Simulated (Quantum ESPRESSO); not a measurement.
## Pt: vibrational entropy S against temperature, fitted and tested on a withheld row

System: Pt, 1 Pt in the cell, space group Fm-3m. Cell as run: a = 2.769, b = 2.769, c = 2.769 Å, angles 60.0, 60.0, 60.0°, 1 atoms. From the study “Pt (Fm-3m): electron-phonon coupling”.

Method: DFT PBEsol, scalar-relativistic, plane waves, PseudoDojo norm-conserving pseudopotentials (Quantum ESPRESSO 7.5). Settings shared by all rows: cutoff 84 Ry, 16×16×16 k-mesh, Marzari-Vanderbilt occupations, smearing width 0.02 Ry, 4×4×4 q-mesh, acoustic sum rule “crystal”, DOS mesh 20×20×20. These are harmonic frequencies at zero temperature: anharmonic shifts and linewidths and thermal expansion are left out. Spin-orbit coupling is left out, which can matter for the heavy elements here.

Harmonic thermodynamic functions per atom, summed over the density of states scaled to three modes an atom; melting is ignored.

Computed values, one withheld:

```csv
temperature (K),vibrational entropy S (J/mol-atom/K)
0,0.00
50,5.42
100,15.97
200,30.94
300,?
400,47.59
500,53.08
600,57.58
700,61.40
800,64.72
900,67.64
1000,70.26
```

**Question.** Choose a law, fit it, and give the withheld vibrational entropy S (temperature = 300 K).

**Law.** At high temperature the harmonic entropy is S = 3R [ln(T/θ₀) + 1] + b/T², with kθ₀ the geometric mean of ħω, so S − 3R ln T is a straight line in 1/T² (3R = 24.943 J/(mol K), T in K). Only rows from 300 K up are used. In symbols, S − 3R ln T = c0 + c1 (10⁴/T²), with vibrational entropy S in J/mol-atom/K.

**Fit.** Least squares on 7 rows: the means are 0.026951 for 10⁴/T² and -101.982 for S − 3R ln T; the sums about the means are Sxx = 0.00210642 and Sxy = 0.00741793. So c1 = Sxy/Sxx = 3.5216 and c0 = -101.982 − c1 × 0.026951 = -102.077.

```csv
temperature (K),10⁴/T²,S − 3R ln T,computed,fit,computed − fit
400,0.0625,-101.8575,47.59,47.591,-0.001
500,0.04,-101.9335,53.08,53.077,0.003
600,0.027778,-101.9812,57.58,57.582,-0.002
700,0.020408,-102.0062,61.40,61.401,-0.001
800,0.015625,-102.0169,64.72,64.715,0.005
900,0.012346,-102.0349,67.64,67.641,-0.001
1000,0.01,-102.0429,70.26,70.261,-0.001
```

The intercept is 3R (1 − ln θ₀), so θ₀ = exp(1 − c0/3R) = 163 K, or 113 cm⁻¹.

**Prediction.** At temperature = 300 K, 10⁴/T² = 0.11111, the fit gives S − 3R ln T = -101.6857, so the law predicts 40.586 J/mol-atom/K. The computed value is 40.58 J/mol-atom/K, within one unit of its last digit of the prediction. The row lies beyond the fitted rows, so this is an extrapolation.

Measured cost of this study's runs, whether or not they are used above (PBEsol, Pt, 1 atom, k-mesh 16×16×16, cutoff 84 Ry, q-mesh 4×4×4), on shared hosts:

| program | run | hardware | wall time |
| --- | --- | --- | --- |
| Quantum ESPRESSO's ph.x | phonons by linear response | 4 MPI ranks of Arm Neoverse V2 | 49 min |
| Quantum ESPRESSO's matdyn.x | phonon density of states, Eliashberg function | 1 thread of Arm Neoverse V2 | 26 s |

Each time is that of one step. Some steps read the files of earlier runs, which need not all be listed here.

[Host names and launcher messages were left out of these logs when they were recorded.]

[Logs are printed without paths, hosts, clocks, repeated set-up lines and the standing remarks that a program may print on its own settings, such as how far it seeks lower states.]

[Hosts, paths, dates, database ids (printed as entryN), source tags and the programs' standing remarks are cut or masked in the printed files.]
